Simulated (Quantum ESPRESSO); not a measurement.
# Bands by layer and vacuum level of monolayer T-ZrS2, strain -2 %

How far below the vacuum do the levels of monolayer T-ZrS2, strain -2 % lie, and where along the normal do they sit?

Calculated with Quantum ESPRESSO 7.5; DFT, PBEsol, plane waves, ultrasoft GBRV pseudopotentials, scalar-relativistic.

**1. The structure**

The cell holds 3 atoms: 2 S and 1 Zr. Its edges and angles: a = 3.557 Å, b = 3.557 Å, c = 17.916 Å, α = 90.0°, β = 90.0°, γ = 120.0°. It derives from ZrS2. How the cell was made: sheets cut from a layered crystal; 1 sheet; biaxial strain (%): -2. Regions: L1, 1 atom (1 S); L2, 1 atom (1 Zr); L3, 1 atom (1 S). Vacuum lies along c.

**2. Relaxing the atoms**

Levels and vacuum steps follow bond lengths, so the atoms are relaxed first. A dispersion term is on.

The input, relax.in:

```
&control
  calculation = 'relax'
  prefix = 'pes'
  outdir = './tmp'
  pseudo_dir = './pp'
  tprnfor = .true.
  nstep = 45
  forc_conv_thr = 0.00117
/
&system
  ibrav = 0
  nat = 3
  ntyp = 2
  ecutwfc = 40.0
  ecutrho = 200.0
  occupations = 'smearing'
  nbnd = 20
  smearing = 'fd'
  degauss = 0.00147
  vdw_corr = 'dft-d3'
  dftd3_version = 4
/
&electrons
  conv_thr = 1.8e-08
  mixing_beta = 0.3
  electron_maxstep = 120
  mixing_mode = 'local-TF'
/
&ions
/
ATOMIC_SPECIES
S 32.0600 s_pbesol_v1.4.uspp.F.UPF
Zr 91.2240 zr_pbesol_v1.uspp.F.UPF
CELL_PARAMETERS angstrom
 3.557399060 0.000000000 0.000000000
 -1.778699530 3.080797957 0.000000000
 0.000000000 0.000000000 17.915640000
ATOMIC_POSITIONS crystal
S 0.333333333 0.666666667 0.581371360
Zr 0.000000000 0.000000000 0.500000000
S 0.666666667 0.333333333 0.418628640
K_POINTS automatic
6 6 1 0 0 0
```

The run is started by

```bash
$ OMP_NUM_THREADS=1 mpirun -n 4 pw.x -nk 4 -in relax.in > relax.out
```

Log:

```text
Program PWSCF v.7.5 starts

     This program is part of the open-source Quantum ESPRESSO suite
     for quantum simulation of materials; please cite
         "P. Giannozzi et al., J. Phys.:Condens. Matter 21 395502 (2009);
         "P. Giannozzi et al., J. Phys.:Condens. Matter 29 465901 (2017);
         "P. Giannozzi et al., J. Chem. Phys. 152 154105 (2020);
          URL
     in publications or presentations arising from this work. More details at

     Parallel version (MPI & OpenMP), running on       4 processor cores
     Number of MPI processes:                 4
     Threads/MPI process:                     1

     MPI processes distributed on     1 nodes
     132642 MiB available memory on the printing compute node when the environment starts

     Current dimensions of program PWSCF are:
     Max number of different atomic species (ntypx) = 10
     Max number of k-points (npk) =  40000
     Max angular momentum in pseudopotentials (lmaxx) =  4
     Message from routine setup:
     using ibrav=0 with symmetry is DISCOURAGED, use correct ibrav instead

     K-points division:     npool     =       4
     Subspace diagonalization in iterative solution of the eigenvalue problem:
     a serial algorithm will be used

     G-vector sticks info
     --------------------
     sticks:   dense  smooth     PW     G-vecs:    dense   smooth      PW
     Sum         625     499    151                63189    45335    7593

     Using Slab Decomposition

     bravais-lattice index     =            0
     lattice parameter (alat)  =       6.7225  a.u.
     unit-cell volume          =    1325.0270 (a.u.)^3
     number of atoms/cell      =            3
     number of atomic types    =            2
     number of electrons       =        24.00
     number of Kohn-Sham states=           20
     kinetic-energy cutoff     =      40.0000  Ry
     charge density cutoff     =     200.0000  Ry
     scf convergence threshold =      1.8E-08
     mixing beta               =       0.3000
     number of iterations used =            8  local-TF  mixing
     energy convergence thresh.=      1.0E-04
     force convergence thresh. =      1.2E-03
     Exchange-correlation= SLA  PW   PSX  PSC
                           (   1   4  10   8   0   0   0)
     nstep                     =           45

     celldm(1)=   6.722510  celldm(2)=   0.000000  celldm(3)=   0.000000
     celldm(4)=   0.000000  celldm(5)=   0.000000  celldm(6)=   0.000000

     crystal axes: (cart. coord. in units of alat)
               a(1) = (   1.000000   0.000000   0.000000 )
               a(2) = (  -0.500000   0.866025   0.000000 )
               a(3) = (   0.000000   0.000000   5.036163 )

     reciprocal axes: (cart. coord. in units 2 pi/alat)
               b(1) = (  1.000000  0.577350 -0.000000 )
               b(2) = (  0.000000  1.154701  0.000000 )
               b(3) = (  0.000000 -0.000000  0.198564 )

     PseudoPot. # 1 for S  read from file:
     ./pp/s_pbesol_v1.4.uspp.F.UPF
     Pseudo is Ultrasoft + core correction, Zval =  6.0
     Generated by new atomic code, or converted to UPF format
     Using radial grid of  907 points,  6 beta functions with:
                l(1) =   0
                l(2) =   0
                l(3) =   1
                l(4) =   1
                l(5) =   2
                l(6) =   2
     Q(r) pseudized with  8 coefficients,  rinner =    1.300   1.300   1.300
                                                       1.300   1.300

     PseudoPot. # 2 for Zr read from file:
     ./pp/zr_pbesol_v1.uspp.F.UPF
     Pseudo is Ultrasoft + core correction, Zval = 12.0
     Generated by new atomic code, or converted to UPF format
     Using radial grid of  887 points,  6 beta functions with:
                l(1) =   0
                l(2) =   0
                l(3) =   1
                l(4) =   1
                l(5) =   2
                l(6) =   2
     Q(r) pseudized with  6 coefficients,  rinner =    1.200   1.200   1.200
                                                       1.200   1.200

     atomic species   valence    mass     pseudopotential
     S                 6.00    32.06000     S ( 1.00)
     Zr               12.00    91.22400     Zr( 1.00)

     12 Sym. Ops., with inversion, found

   Cartesian axes

     site n.     atom                  positions (alat units)
         1        S      tau(   1) = (  -0.0000000   0.5773503   2.9278807  )
         2        Zr     tau(   2) = (   0.0000000   0.0000000   2.5180813  )
         3        S      tau(   3) = (   0.5000000   0.2886751   2.1082819  )

     --------------------------------------------
     DFT-D3 Dispersion Correction (3-body terms):
     --------------------------------------------
       Reference C6 values for interpolation:

         atom   Coordination number   C6
         S          0.000           268.01
         S          0.995           261.99
         S          1.990           251.62
         Zr         0.000          3645.44
         Zr         1.935          1137.36
         Zr         3.911           917.38

       Values used:

         atom   Coordination number  R0_AB[au]  C6      C8
         S          3.222            3.128    251.62  12327.25
         Zr        10.017            3.836    917.38 152111.45
         S          3.222            3.128    251.62  12327.25

         Molecular C6 ( Ry / a.u.^6 ) =      3828.54

     number of k points=     7  Fermi-Dirac smearing, width (Ry)=  0.0015
                       cart. coord. in units 2pi/alat
        k(    1) = (   0.0000000   0.0000000   0.0000000), wk =   0.0555556
        k(    2) = (   0.0000000   0.1924501   0.0000000), wk =   0.3333333
        k(    3) = (   0.0000000   0.3849002   0.0000000), wk =   0.3333333
        k(    4) = (   0.0000000  -0.5773503   0.0000000), wk =   0.1666667
        k(    5) = (   0.1666667   0.2886751   0.0000000), wk =   0.3333333
        k(    6) = (   0.1666667   0.4811252   0.0000000), wk =   0.6666667
        k(    7) = (   0.3333333   0.5773503   0.0000000), wk =   0.1111111

     Dense  grid:    63189 G-vectors     FFT dimensions: (  32,  32, 160)

     Smooth grid:    45335 G-vectors     FFT dimensions: (  27,  27, 144)

     Estimated max dynamical RAM per process >      97.72 MB

     Estimated total dynamical RAM >     344.61 MB

     Initial potential from superposition of free atoms

     starting charge      23.9980, renormalised to      24.0000

     negative rho (up, down):  6.007E-02 0.000E+00
     Starting wfcs are   21 randomized atomic wfcs

     total cpu time spent up to now is        2.5 secs

[...]
atom    1 type  1   force =    -0.00000000   -0.00000000    0.00452861
     atom    2 type  2   force =     0.00000000    0.00000000    0.00000000
     atom    3 type  1   force =     0.00000000    0.00000000   -0.00452861

     Total force =     0.006404     Total SCF correction =     0.000004
     Energy error            =      1.3E-04 Ry
     Gradient error          =      4.5E-03 Ry/Bohr

     number of scf cycles    =   3
     number of bfgs steps    =   2

     energy             old  =    -147.5389810384 Ry
     energy             new  =    -147.5391077269 Ry

     CASE: energy            _new < energy            _old

     new trust radius        =       0.0160949328 bohr
     new conv_thr            =       0.0000000002 Ry

ATOMIC_POSITIONS (crystal)
S                0.3333333330        0.6666666670        0.5824518116
Zr              -0.0000000000       -0.0000000000        0.5000000000
S                0.6666666670        0.3333333330        0.4175481884

     XML data file
     NEW-OLD atomic charge density approx. for the potential

[...]
per-process dynamical memory:    56.9 Mb

     Self-consistent Calculation

[...]
total energy              =    -147.53918753 Ry
[...]
iteration #  4     ecut=    40.00 Ry     beta= 0.30
     Davidson diagonalization with overlap
     ethr =  4.91E-09,  avg # of iterations =  2.7

[...]
total cpu time spent up to now is       44.8 secs

     total energy              =    -147.53918752 Ry
     estimated scf accuracy    <       0.00000041 Ry

     iteration #  5     ecut=    40.00 Ry     beta= 0.30
     Davidson diagonalization with overlap
     ethr =  1.70E-09,  avg # of iterations =  2.0

     negative rho (up, down):  6.245E-02 0.000E+00

     total cpu time spent up to now is       46.0 secs

     total energy              =    -147.53918760 Ry
     estimated scf accuracy    <       0.00000010 Ry

     iteration #  6     ecut=    40.00 Ry     beta= 0.30
     Davidson diagonalization with overlap
     ethr =  4.16E-10,  avg # of iterations =  1.9

     negative rho (up, down):  6.244E-02 0.000E+00

     total cpu time spent up to now is       47.1 secs

     total energy              =    -147.53918761 Ry
     estimated scf accuracy    <       0.00000006 Ry

     iteration #  7     ecut=    40.00 Ry     beta= 0.30
     Davidson diagonalization with overlap
     ethr =  2.69E-10,  avg # of iterations =  2.0

     negative rho (up, down):  6.244E-02 0.000E+00

     total cpu time spent up to now is       48.1 secs

     total energy              =    -147.53918763 Ry
     estimated scf accuracy    <       0.00000003 Ry

     iteration #  8     ecut=    40.00 Ry     beta= 0.30
     Davidson diagonalization with overlap
     ethr =  1.07E-10,  avg # of iterations =  1.3

     negative rho (up, down):  6.241E-02 0.000E+00

     total cpu time spent up to now is       49.1 secs

     total energy              =    -147.53918765 Ry
     estimated scf accuracy    <       0.00000002 Ry

     iteration #  9     ecut=    40.00 Ry     beta= 0.30
     Davidson diagonalization with overlap
     ethr =  9.11E-11,  avg # of iterations =  2.0

     negative rho (up, down):  6.241E-02 0.000E+00

     total cpu time spent up to now is       50.4 secs

     total energy              =    -147.53918766 Ry
     estimated scf accuracy    <          3.5E-09 Ry

     iteration # 10     ecut=    40.00 Ry     beta= 0.30
     Davidson diagonalization with overlap
     ethr =  1.46E-11,  avg # of iterations =  1.1

     negative rho (up, down):  6.240E-02 0.000E+00

     total cpu time spent up to now is       51.5 secs

     total energy              =    -147.53918766 Ry
     estimated scf accuracy    <          1.9E-09 Ry

     iteration # 11     ecut=    40.00 Ry     beta= 0.30
     Davidson diagonalization with overlap
     ethr =  8.11E-12,  avg # of iterations =  2.0

     negative rho (up, down):  6.240E-02 0.000E+00

     total cpu time spent up to now is       52.4 secs

     End of self-consistent calculation

          k = 0.0000 0.0000 0.0000 (  5649 PWs)   bands (ev):

[...]
3.5981   3.8513   4.2494   4.5944

          k = 0.0000 0.1925 0.0000 (  5654 PWs)   bands (ev):

[...]
3.5134   4.4821   4.8528   5.3552

          k = 0.0000 0.3849 0.0000 (  5656 PWs)   bands (ev):

[...]
3.8099   5.3067   5.8165   6.1102

          k = 0.0000-0.5774 0.0000 (  5690 PWs)   bands (ev):

   -50.2975 -28.6337 -28.3902 -28.3487 -13.4452 -12.7904  -6.2913  -4.6774
    -4.2617  -4.2106  -3.0177  -2.5788  -0.8510   1.9707   2.3941   4.0844
     4.4401   4.9541   5.5785   6.7410

          k = 0.1667 0.2887 0.0000 (  5661 PWs)   bands (ev):

   -50.3086 -28.4824 -28.4238 -28.3369 -13.5678 -13.2095  -5.1664  -4.8867
    -4.6123  -3.7054  -3.3733  -2.3261   0.3076   0.5824   1.9895   2.9454
     3.5895   5.3612   5.7632   6.3080

          k = 0.1667 0.4811 0.0000 (  5655 PWs)   bands (ev):

   -50.2975 -28.5863 -28.4005 -28.3884 -13.2961 -12.9588  -5.7903  -5.0480
    -4.1931  -3.9480  -3.6285  -2.9766   0.0673   1.4218   2.1757   3.3133
     4.7060   5.8038   6.2619   6.8259

          k = 0.3333 0.5774 0.0000 (  5643 PWs)   bands (ev):

   -50.2938 -28.5201 -28.5201 -28.3806 -13.0395 -13.0395  -5.1984  -5.1984
    -5.0120  -3.7201  -3.7201  -3.4405   0.8747   1.4783   1.4783   3.8284
     3.8284   6.8348   7.5347   7.5363

     the Fermi energy is    -1.2429 ev

!    total energy              =    -147.53918766 Ry
     estimated scf accuracy    <          1.8E-11 Ry
     smearing contrib. (-TS)   =      -0.00000000 Ry
     internal energy E=F+TS    =    -147.53918766 Ry

     The total energy is F=E-TS. E is the sum of the following terms:
     one-electron contribution =    -643.93874065 Ry
     hartree contribution      =     322.57376209 Ry
     xc contribution           =     -34.44589614 Ry
     ewald contribution        =     208.31676844 Ry
     DFT-D3 Dispersion         =      -0.04508141 Ry

     convergence has been achieved in  11 iterations

     negative rho (up, down):  6.240E-02 0.000E+00

     Forces acting on atoms (cartesian axes, Ry/au):

     atom    1 type  1   force =     0.00000000   -0.00000000    0.00043364
     atom    2 type  2   force =     0.00000000    0.00000000    0.00000000
     atom    3 type  1   force =    -0.00000000    0.00000000   -0.00043364

     Total force =     0.000613     Total SCF correction =     0.000007
     Energy error            =      8.0E-05 Ry
     Gradient error          =      4.3E-04 Ry/Bohr

     bfgs converged in   4 scf cycles and   3 bfgs steps
     (criteria: energy <  1.0E-04 Ry, force <  1.2E-03 Ry/Bohr)

     End of BFGS Geometry Optimization

     Final energy             =    -147.5391876626 Ry

     File ./tmp/pes.bfgs deleted, as requested
Begin final coordinates

ATOMIC_POSITIONS (crystal)
S                0.3333333330        0.6666666670        0.5824518116
Zr              -0.0000000000       -0.0000000000        0.5000000000
S                0.6666666670        0.3333333330        0.4175481884
End final coordinates

     XML data file, charge density, pseudopotentials, collected wavefunctions

     Called by init_run:

     Called by electrons:

     Called by c_bands:

     Called by *egterg:

     Called by h_psi:
                                        0.00s GPU  (     405 calls)

     General routines

     Parallel routines

=------------------------------------------------------------------------------=
   JOB DONE.
=------------------------------------------------------------------------------=
Note: The following floating-point exceptions are signalling: IEEE_UNDERFLOW_FLAG
Note: The following floating-point exceptions are signalling: IEEE_UNDERFLOW_FLAG
Note: The following floating-point exceptions are signalling: IEEE_UNDERFLOW_FLAG
Note: The following floating-point exceptions are signalling: IEEE_UNDERFLOW_FLAG
```

Elapsed: 54 s, on 4 MPI ranks of Intel Xeon at 2.70GHz, shared host.

Step by step:

| step | energy less that of the first step (eV) | largest force (eV/Å) |
| --- | --- | --- |
| 1 | 0.0000 | 0.2508 |
| 2 | -0.0023 | 0.1870 |
| 3 | -0.0040 | 0.1164 |
| 4 | -0.0051 | 0.0111 |

The atoms that moved most (Å):

| atom | dx | dy | dz | length |
| --- | --- | --- | --- | --- |
| S1 | 0.000 | 0.000 | 0.019 | 0.019 |
| S3 | 0.000 | 0.000 | -0.019 | 0.019 |

The relaxed structure:

```xyz
3
Lattice="3.5574 0.0000 0.0000 -1.7787 3.0808 0.0000 0.0000 0.0000 17.9156" Properties=species:S:1:pos:R:3
S     0.0000    2.0539   10.4350
Zr    0.0000    0.0000    8.9578
S     1.7787    1.0269    7.4806
```

A gap read on the k-mesh alone can miss the band edges.

Numbers from this step:

```
free energy       : -2007.3729 eV
Fermi energy      : -1.243 eV
gap on the k-mesh : 0.7770 eV
```

The relaxation ends 1.7 meV an atom lower, with a largest force of 0.011 eV/Å.

[end of part 1 of 4]

[Logs are printed without paths, hosts, clocks, repeated set-up lines and the standing remarks that a program may print on its own settings, such as how far it seeks lower states.]

[Hosts, paths, dates, database ids (printed as entryN), source tags and the programs' standing remarks are cut or masked in the printed files.]

[Maps of the electrostatic potential energy from the unnamed code leave out the sawtooth potential of an applied field or a dipole correction, so their vacuum need not be flat; work functions include it.]
